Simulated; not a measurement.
# The complex V_N-Be_Ga in GaN (F-43m) at charge +2, part 2 of 2

Aim: the structure, spin and electronic states of V_N-Be_Ga in GaN (F-43m) with charge +2. The model is a cell of 54 host atoms with 1 site emptied and Be put on another atom's site.

Plane-wave PAW DFT, r2SCAN; relaxation and single points of a defect supercell at fixed charge in a uniform background.

So far: Starting point; Relaxing the atoms, r2SCAN.

### 3. Levels and charges at this geometry

Level of this step: plane-wave PAW DFT, r2SCAN; single point of a charged defect supercell on the structure relaxed with r2SCAN; PAW set soft_1.

This run also reports how far each state near the gap is spread, and the spin density at the nuclei.

Input file qp2_M2.point/input.yaml:

```yaml
crystal:
  checkpoint: "../qp2_M2.relax.run"
  host: checkpoint
total_charge: 2
basis:
  ecutwfc: 500
  xc_grid: 2
hamiltonian:
  xc: r2scan
  pseudopotentials: { kind: paw, paw: { folder: soft_1 } }
kpoints:
  mp_grid: { grid: [2, 2, 2], shift: [0.5, 0.5, 0.5] }
magnetization:
  spin_polarized: true
  initial_magnetization: 2
  spin_locking: { lock_magnetization: hard }
scf:
  occupations: { method: fixed }
  max_iter: 80
output:
  forces: true
  eigenvalues: true
  charged_corrections:
    epsilon: 6.0
    static_epsilon: 10.56
    defect_position: [0.375, 0.541667, 0.375]
  eigenstates: { localisation: true }
  populations: true
  efg: {}
checkpoint:
  read: "../qp2_M2.relax.run"
  write: "../qp2_M2.point.run"
  compress: false
  write_wavefunctions: false
  write_every: 100000
```

Started as:

```bash
$ dft run input.yaml --threads 8 --pin off --max-ram 15073MiB --backend cpu --events-out ev --progress --plain --runs-dir out
```

Numbers of over 12 decimals in the logs are rounded to 6 here.

What it wrote:

```text
[...]
crystal.checkpoint: the structure is that of <dir>, a `relax` run, at its step 7: its result, under r2scan at a charge of 2 e; 53 atoms read, 0 with a starting moment; crystal.structure_sha256 for this input is
[...]
Crystal: 53 atoms, lattice volume = 614.353 Å³
Basis set: ecut = 500 eV, 15593 PW (Γ), exchange–correlation on 144×144×144 points (8 copies of the dense FFT grid, shifted against one another)
Bands: 288, of which v1, the nominal top of the filled ones, is band 234 counted from 1 (233 counted from 0)
Symmetry: 1 space group operations
[...]
k-points: 4 of 8 (time reversal used)
[...]
Stability of the state it starts from, as read at its close in the collinear treatment: not read, because the mixer in use, unlike msr1, does not test its closes by its own steps (another_mixer); its run was given moments
Starting moments: Σ|m| = 2 μB on 53 of 53 sites; this step starts from the density that it was given
[...]
SCF iter   2: F=-108696.768364 eV  HF=-108696.768364 eV  |F-HF|=1.56e-8  |Δ(HF+E_count)|=   1.51e-8  Δρ=6.16e-7 (↑6.13e-7 ↓6.16e-7)  dr2=3.18e-9  dr2_τ=2.02e-11  dr2_m=1.27e-12  M=2.000 μB ∫|m|=2.254 μB  ethr=1.00e-12  ⟨swp⟩=1.0  Hψ=5388  notcnv=0
SCF 1 converged in 2 iterations: F = -108696.768364 eV  dr2 = 3.18e-9
[...]
this state was not tested for a lower state beside it, because the mixer in use, unlike msr1, does not test its closes by its own steps (another_mixer; see scf.mixing.algorithm and scf.lower_state_search)
SCF converged after 2 iterations
Magnetization: 2.0000 μB (235.0000 up, 233.0000 down)
Absolute magnetization: 2.2603 μB (∫|ρ↑−ρ↓|, with the PAW one-centre terms)
[...]
Per-site moments (μB) at R_I (Å): [(0.00150816, 0.801800), (0.037538, 0.801578), (0.00287249, 0.803456), [... 50 left out ...]
Free energy (F): -108696.768364 eV
[...]
Internal energy: -108696.768364 eV  (E = F + TS)
E sigma→0 (E₀):  -108696.768364 eV
Fermi energy:    9.205216 (↑ 9.492464, ↓ 8.917969) eV
[...]
--- Forces (eV/Å), atoms counted from 1 ---
  atom   1  Ga    -0.00132485    -0.00058562    -0.00133876
  atom   2  N     -0.00011818     0.00123038    -0.00013768
  [... 13 atoms left out ...]
  atom  16  N     -0.00041229    -0.00073733    -0.00055568
  [... 10 atoms left out ...]
  atom  27  Ga     0.00065327     0.00163774     0.00101331
  atom  28  Ga    -0.00021152    -0.00018970    -0.00044478
  [... 1 atom left out ...]
  atom  30  Ga     0.00194665     0.00117290    -0.00071867
  atom  31  N      0.00044718     0.00080411    -0.00030663
  atom  32  Be    -0.00133804     0.00037298     0.00138774
  atom  33  N     -0.00061062     0.00010382     0.00030595
  [... 10 atoms left out ...]
  atom  44  Ga    -0.00028850     0.00030537     0.00075263
  [... 3 atoms left out ...]
  atom  48  Ga     0.00063110    -0.00007845     0.00006587
  [... 1 atom left out ...]
  atom  50  Ga     0.00034747    -0.00026350    -0.00045483
  [... 3 atoms left out ...]
  max |Σ_I F_I| component: 3.59e-3 eV/Å
--- PAW observables at the nuclei: V_zz in 10²¹ V/m², potentials from the cell's mean, atoms counted from 1 ---
  [... 30 lines on atoms farther from the defect left out ...]
  atom  16  N  V_zz =    -1.471417   η = 0.8432   by run symmetry: allowed
            electrostatic potential = -517.528936 V   contact ρ = 1412.399610 e/Å³   contact ρ_s (e/Å³): all electrons +0.069296, valence +0.134113
  [... 20 lines on atoms farther from the defect left out ...]
  atom  27  Ga V_zz =   +18.414885   η = 0.0328   by run symmetry: allowed
[...]
atom  28  Ga V_zz =   +18.598410   η = 0.0244   by run symmetry: allowed
[...]
atom  30  Ga V_zz =    -2.076930   η = 0.8398   by run symmetry: allowed
[...]
atom  31  N  V_zz =    -1.471034   η = 0.8439   by run symmetry: allowed
[...]
atom  32  Be V_zz =    +1.284192   η = 0.0292   by run symmetry: allowed
[...]
atom  33  N  V_zz =    -1.883216   η = 0.0610   by run symmetry: allowed
[...]
atom  44  Ga V_zz =   +18.590080   η = 0.0245   by run symmetry: allowed
[...]
atom  48  Ga V_zz =    +1.949351   η = 0.3954   by run symmetry: allowed
[...]
atom  50  Ga V_zz =    -1.380796   η = 0.7898   by run symmetry: allowed
[...]
--- Charged-cell corrections in eV (Makov–Payne, q = +2.000 e, ε = 6.000 of the electrons, 10.560 with the ions) ---
[...]
E_corr1          = +1.630788  (monopole, q²α_M/2εL)
  F Makov-Payne    = n/a  (the rows are of the electrons' constant alone; dft place-levels tells what screens the charge)
[...]
--- Band table (eV; the first three rows and the last of 8) ---
[...]
[... further k-points left out ...]
--- Löwdin populations: 53 sites ---
  site symbol       q [e]    m [muB]
     0     Ga     12.1370    -0.0091
     1      N      5.7756     0.0496
  [... 13 atoms left out ...]
    15      N      5.9760     0.0589
  [... 10 atoms left out ...]
    26     Ga     12.2346     0.1989
    27     Ga     12.2331     0.1952
  [... 1 atom left out ...]
    29     Ga     12.1435    -0.0084
    30      N      5.9759     0.0590
    31     Be      0.4314    -0.0012
    32      N      5.9762     0.0701
  [... 10 atoms left out ...]
    43     Ga     12.2332     0.1954
  [... 3 atoms left out ...]
    47     Ga     12.1440    -0.0088
  [... 1 atom left out ...]
    49     Ga     12.1435    -0.0088
  [... 3 atoms left out ...]
  spilling = 0.002005 (of n_electrons = 468.000000)
```

Run time: 77 s. Hardware: 8 threads of Arm Neoverse V2, shared host; peak memory 7.6 GiB.

States next to the filling edge at the first k-point, on the run's own zero (eigenstates.tsv). The participation number counts the atoms that a state is spread over, of 53; bands count from 0.

```csv
spin,band,energy (eV),occupation,participation,largest share on,share
down,227,8.270,1.00,25.5,N47,0.09
down,228,8.274,1.00,27.1,N20,0.07
down,229,8.353,1.00,29.5,N31,0.07
down,230,8.495,1.00,32.6,N33,0.06
down,231,8.520,1.00,31.9,N33,0.07
down,232,8.918,1.00,30.3,N47,0.05
down,233,8.968,0.00,27.3,N18,0.06
down,234,10.045,0.00,11.1,Ga28,0.16
down,235,12.130,0.00,48.1,Ga27,0.05
down,236,12.890,0.00,14.2,Ga27,0.21
down,237,13.199,0.00,10.5,Ga28,0.19
up,229,8.241,1.00,29.1,N16,0.08
up,230,8.384,1.00,32.6,N33,0.06
up,231,8.398,1.00,32.8,N33,0.06
up,232,8.815,1.00,28.6,N18,0.06
up,233,8.818,1.00,30.3,N47,0.05
up,234,9.085,1.00,12.9,Ga28,0.15
up,235,11.969,0.00,42.0,Ga27,0.08
up,236,12.583,0.00,13.9,Ga27,0.21
up,237,12.802,0.00,8.7,Ga28,0.22
up,238,13.761,0.00,44.2,Ga27,0.06
up,239,13.770,0.00,47.4,Ga7,0.04
```

Under r2SCAN at the first k-point of a 2×2×2 shifted mesh, the highest filled state is spin up, spread over 13 of 53 atoms, and the lowest empty one, 0.12 eV below it, is spin down, spread over 27 of 53 atoms.

Valence electrons by atom (Löwdin), nearest atoms first, with the excess over far atoms of the same element, which can also hold differences between inequivalent host sites (the log counts sites from 0):

```csv
atom,distance from the centre (Å),electrons,excess
Be32,1.39,0.431,-
N33,2.33,5.976,0.204
N31,2.33,5.976,0.203
N16,2.34,5.976,0.203
Ga44,2.60,12.233,0.097
Ga27,2.60,12.235,0.098
Ga28,2.60,12.233,0.097
Ga30,3.28,12.143,0.007
```

The largest moments in the atoms' spheres: N49 0.06, N18 0.06, N14 0.06, N22 0.06, N24 0.06, N39 0.06 μB.

Isotropic hyperfine couplings from the contact spin densities (Fermi contact term with core polarisation, no dipolar part), the largest:

| atom | isotope | distance from the centre (Å) | contact spin density (e/Å³) | A (MHz) |
| --- | --- | --- | --- | --- |
| Ga27 | 69Ga | 2.60 | 1.04 | 82.6 |
| Ga44 | 69Ga | 2.60 | 0.910 | 72.6 |
| Ga28 | 69Ga | 2.60 | 0.907 | 72.3 |
| Ga13 | 69Ga | 5.59 | -0.448 | -35.7 |
| Ga34 | 69Ga | 3.28 | -0.424 | -33.8 |
| Ga50 | 69Ga | 3.28 | -0.424 | -33.8 |
| Ga30 | 69Ga | 3.28 | -0.381 | -30.4 |
| Ga15 | 69Ga | 3.28 | -0.380 | -30.3 |
| Ga52 | 69Ga | 5.59 | -0.378 | -30.1 |
| Ga48 | 69Ga | 3.28 | -0.372 | -29.6 |

From the caveats of place-levels on the r2SCAN run of this state at a 2×2×2 shifted mesh, each cut to its opening words:

- charge +2 (2 μB): it parts from the run at its places by a charge that spreads by about 1.8 Å along one vector (1.3 Å or more is wide), by its potential at epsilon 6, taken for [...]
- charge +2 (2 μB): the far atoms show a dipole or second moment of the defect's charge, for which the correction takes or leaves out 0.162 eV: further moments aren't read, and [...]
- charge +2 (2 μB): its displacements don't fall off away from the defect: farther atoms stand 0.015 Å off the host's places
- charge +2 (2 μB): its moments are held at its close (magnetization.spin_locking), by a field of 0.353 eV a Bohr magneton, and its energy and levels are of the state that this [...]
- charge +2 (2 μB): filled levels lie above empty ones at the fixed electron count
- charge +2 (2 μB): flagged: stability check not made

### 4. Outcome

```
charge                                                                 : +2
total moment                                                           : 2.00 μB, locked in the input
energy over the lowest state of this charge, uncorrected               : 1.13 eV
energy gained in the first finished relaxation of this state as set up : 2.95 eV, from the randomly displaced start
largest displacement from the ideal sites                              : 0.43 Å
atoms nearest to the centre                                            : Be 1.39, N 2.33, N 2.33, N 2.34, Ga 2.60, Ga 2.60, Ga 2.60 Å
highest filled state at the first k-point                              : spin up, spread over 13 of 53 atoms
lowest empty state at the first k-point                                : 0.12 eV below it, spin down, spread over 27 of 53 atoms
largest moment in an atom's sphere                                     : 0.06 μB on N49; 5 others come within a tenth of that
```

**Reading.** At charge +2 the cell relaxes by 2.95 eV from its start (a figure that depends in part on that start) in its first finished relaxation; after the last one (r2SCAN) atoms stand up to 0.43 Å from the ideal sites; at the first k-point the highest filled state is spread over 13 of 53 atoms and the lowest empty one lies 0.12 eV below it. place-levels (r2SCAN) holds charge +2 at 0 μB (lowest) and 2 μB (0.88 eV over the lowest), and puts (+3/+2) at -0.01 eV (with band filling) and (+2/+1) at 0.27 eV above the valence top, with a gap of 2.17 eV. Another run of this charge, with another spin or start, lies 1.13 eV lower under r2SCAN at a 2×2×2 shifted mesh, so this is not the ground state. The energy fell by 2.948 eV from the randomly displaced start; against the sites as typed, Be32 ends farthest off, by 0.43 Å, once the mean shift is taken out. Under r2SCAN the spin or a carrier reads as spread out; as far as it is, those hyperfine couplings shrink as the cell grows and aren't those of a centre alone. What this leaves open: r2SCAN makes the gap too small and tends to spread out bound carriers.

[Logs are printed without paths, hosts, clocks, repeated set-up lines and the standing remarks that a program may print on its own settings, such as how far it seeks lower states.]

[Hosts, paths, dates, database ids (printed as entryN), source tags and the programs' standing remarks are cut or masked in the printed files.]

[A defect's name tells the site on which it was built; relaxed atoms can leave that site.]

[For some hosts the program warned that the k-mesh of the response run may be too coarse for force constants and the static dielectric constant; such warnings are not shown here.]
